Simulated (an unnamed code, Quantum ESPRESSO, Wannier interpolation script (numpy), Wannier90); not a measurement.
# InBi: spin Hall conductivity from Wannier functions

Aim: the intrinsic spin Hall conductivity of InBi and its change with filling.

Method: PBE, plane waves, spinors with spin–orbit coupling; Wannier interpolation on the unnamed code's states.

Most raw output is cut from this account.

The database entry behind the starting cell differs from later determinations by our own check (an axis about 1.4 % long against later determinations), so it need not match the best structure at ambient conditions.

### Step 1. The structure

It takes space group P4/nmm (No. 129, tetragonal). Conventional cell: a = 4.959 Å, b = 4.959 Å, c = 4.840 Å, α = 90.00°, β = 90.00°, γ = 90.00°. Nearest to In lie 4 Bi at 3.12 Å. Nearest to Bi lie 4 In at 3.12 Å. Farther neighbours are not listed.

The cell is taken from the Crystallography Open Database. 

### Step 2. Self-consistent run

A spin Hall current needs spin–orbit coupling here, so the states are spinors from the start. The run fixes the density and the energy scale for the windows of the Wannier step. A path through the zone is solved too, as a test for the model.

Contents of input.yaml:

```yaml
crystal:
  lattice:
    - [4.9589, 0.0, 0.0]
    - [0.0, 4.9589, 0.0]
    - [0.0, 0.0, 4.8396]
  atoms:
    - { symbol: In, position: [0.0, 0.0, 0.0] }
    - { symbol: In, position: [0.5, 0.5, 0.0] }
    - { symbol: Bi, position: [0.0, 0.5, 0.3918] }
    - { symbol: Bi, position: [0.5, 0.0, 0.6082] }
kpoints:
  mp_grid: { grid: [4, 4, 4] }
  band_path:
    path:
      - [0.0, 0.0, 0.0]
      - [0.0, 0.5, 0.0]
      - [0.5, 0.5, 0.0]
      - [0.0, 0.0, 0.0]
      - [0.0, 0.0, 0.5]
      - [0.0, 0.5, 0.5]
    npoints: 15
scf:
  occupations: { method: fermi_dirac, width: 0.05 }
  n_extra_bands: 18
  max_iter: 120
hamiltonian:
  xc: pbe
magnetization:
  noncollinear: true
  spin_orbit: true
output:
  write_bands: true
  eigenvalues: true
checkpoint:
  write: ck
```

On the command line:

```sh
$ dft run input.yaml --threads 4 --pin off --max-ram 9216MiB --backend cpu --events-out ev --progress --plain --runs-dir out
```

Wall time 39 s (4 threads of Intel Xeon at 2.70GHz, shared host); peak memory 1.2 GiB; 2.4 min of CPU time.

This step gave:

- Fermi energy: 10.37 eV

The run, held to time reversal, converged; its Fermi energy lies at 10.37 eV on this program's zero.

### Step 3. Wannier functions

The dense sums are done on a tight-binding model made from this coarse mesh. The frozen window covers the Fermi energy, where the model has to be best; the outer window reaches high to give the trial orbitals states to project on.

Trial orbitals: In 5s, In 5p, Bi 6s and Bi 6p (32 spinor functions). The windows are counted from the Fermi energy of the run before: outer to 12.1 eV above it, frozen to 2.0 eV.

input.yaml, the sections that differ from step 2:

```yaml
kpoints:
  mp_grid: { grid: [4, 4, 4] }
checkpoint:
  read: ck
output:
  wannier:
    kmesh: [3, 3, 3]
    projections:
      - { species: In, l: s, shell: 5 }
      - { species: In, l: p, shell: 5 }
      - { species: Bi, l: s, shell: 6 }
      - { species: Bi, l: p, shell: 6 }
    seedname: w
    disentanglement:
      window: [-1.9, 22.49]
      frozen_window: [-1.9, 12.37]
      conv_tol: 1.0e-07
      mix: 1.0
    minimise: true
    conv_tol: 1.0e-05
    max_iter: 1500
    write_tb: true
# crystal, scf, hamiltonian, magnetization: as in step 2
```

The job ended after 31 s (4 threads; peak memory 0.96 GiB; 100 s of CPU time).

This step gave:

* gauge-invariant spread: 56.62 Å²
* total spread: 68.99 Å²
* line searches of the spread: 40
* subspace iterations: 21
* mean miss of frozen states between mesh points: 0.01655 eV

The run warns that some states missed the solver's threshold; the test on the path below shows whether that reached the model.

### Step 4. Interpolation on dense meshes

Now the model is summed over the zone. Several meshes show the convergence; the finer ones use the symmetry of the state to skip equivalent points.

A script picks the subspace from the projections, lowers the spread by a short descent, and takes spin and orbital operators from the orthonormalised projections. Pairs of states closer than 0.02 eV are damped in the spin and orbital sums (the key broadening serves the optics alone). Meshes are rounded to multiples of the Wannier mesh, and the results are averaged over the point group, which imposes its zeros and equalities. The tops of the windows are set anew from the energies on the Wannier mesh. 

Contents of berry.in:

```
seed = w
model = projections
fermi_energy = 10.37051
temperature = 300
threads = 4
electrons = 16
meshes = 21 21 21  42 42 42  63 63 63
reduce_mesh = true
outer_window = -1.9 22.13
frozen_window = -1.9 12.37
subspace_iterations = 15
spread_steps = 150
start = atomic
broadening = 0.2
bands_file = bands.tsv
path = 0 0 0  0 0.5 0  0.5 0.5 0  0 0 0  0 0 0.5  0 0.5 0.5
check_window = 1.5
```

On the command line:

```sh
$ python berry.py berry.in
```

It took 60 s on 4 threads; peak memory 0.22 GiB.

The model misses the run's bands near the Fermi energy by more than 50 meV r.m.s. or 400 meV, so its sums are not taken as properties.

Read from the output:

```yaml
least_singular_value_of_the_projections: 0.3958
miss_along_the_path_near_the_fermi_energy_r_m_s: 0.05967 eV
miss_along_the_path_near_the_fermi_energy_largest: 0.2700 eV
```

### Step 5. A changed input

This run tests a mistake that is easy to make.

Edit berry.in of step 4 so:

```diff
@@ -6,6 +6,5 @@
 electrons = 16
-meshes = 21 21 21  42 42 42  63 63 63
+meshes = 21 21 21  42 42 42
 reduce_mesh = true
 outer_window = -1.9 22.13
-frozen_window = -1.9 12.37
 subspace_iterations = 15
@@ -14,2 +13,3 @@
 broadening = 0.2
+frozen_window = -1.9 19.41
 bands_file = bands.tsv
```

On the command line:

```sh
$ python berry.py berry.in
```

Run time: 1.6 s. Hardware: 4 threads; peak memory 0.17 GiB.

The run ended with an error.

The program's message: “Error: more frozen states than functions at some k-point”

The change that led to it: frozen_window = "-1.9 19.41".

Every frozen state needs a function of its own, and at some k-point this window holds more states than there are functions. The top of the frozen window has to come down.

### Step 6. Another try

Edit input.yaml of step 3 so:

```diff
@@ -25,3 +25,3 @@
   wannier:
-    kmesh: [3, 3, 3]
+    kmesh: [2, 2, 2]
     projections:
@@ -36,3 +36,3 @@
       conv_tol: 1.0e-07
-      mix: 1.0
+      mix: 0.5
     minimise: true
```

On the command line:

```sh
$ dft run input.yaml --threads 4 --pin off --max-ram 9216MiB --backend cpu --events-out ev --progress --plain --runs-dir out
```

It took 36 s on 4 threads; peak memory 1.2 GiB; 2 min of CPU time.

The run finished. A setting was moved off its sound value on purpose, so it serves as a test and not as the result.

The fault put into the input: a mesh of two points an axis.

Two points an axis resolve hoppings to the nearest cells alone, so the interpolation fails between the points. The mesh has to be finer.

### Step 7. Summary of results

```json
{"Hall conductivities": "none obtained"}
```

**Reading.** No Hall value is taken from this chain: the model missed its limits, as told above.

[Logs and program files are shortened in this print: banners, set-up blocks, solver, clock and traceback lines can be left out without a mark of their own.]

[Logs are printed without paths, hosts, clocks, repeated set-up lines and the standing remarks that a program may print on its own settings, such as how far it seeks lower states.]

[Hosts, paths, dates, database ids (printed as entryN), source tags and the programs' standing remarks are cut or masked in the printed files.]

[Where a cell is said to come from a database of computed structures, the database is the Materials Project.]

[Lattice constants of own cells that a recipe calls measured were typed without a cited source.]

[This study's Quantum ESPRESSO runs used version 7.5.]
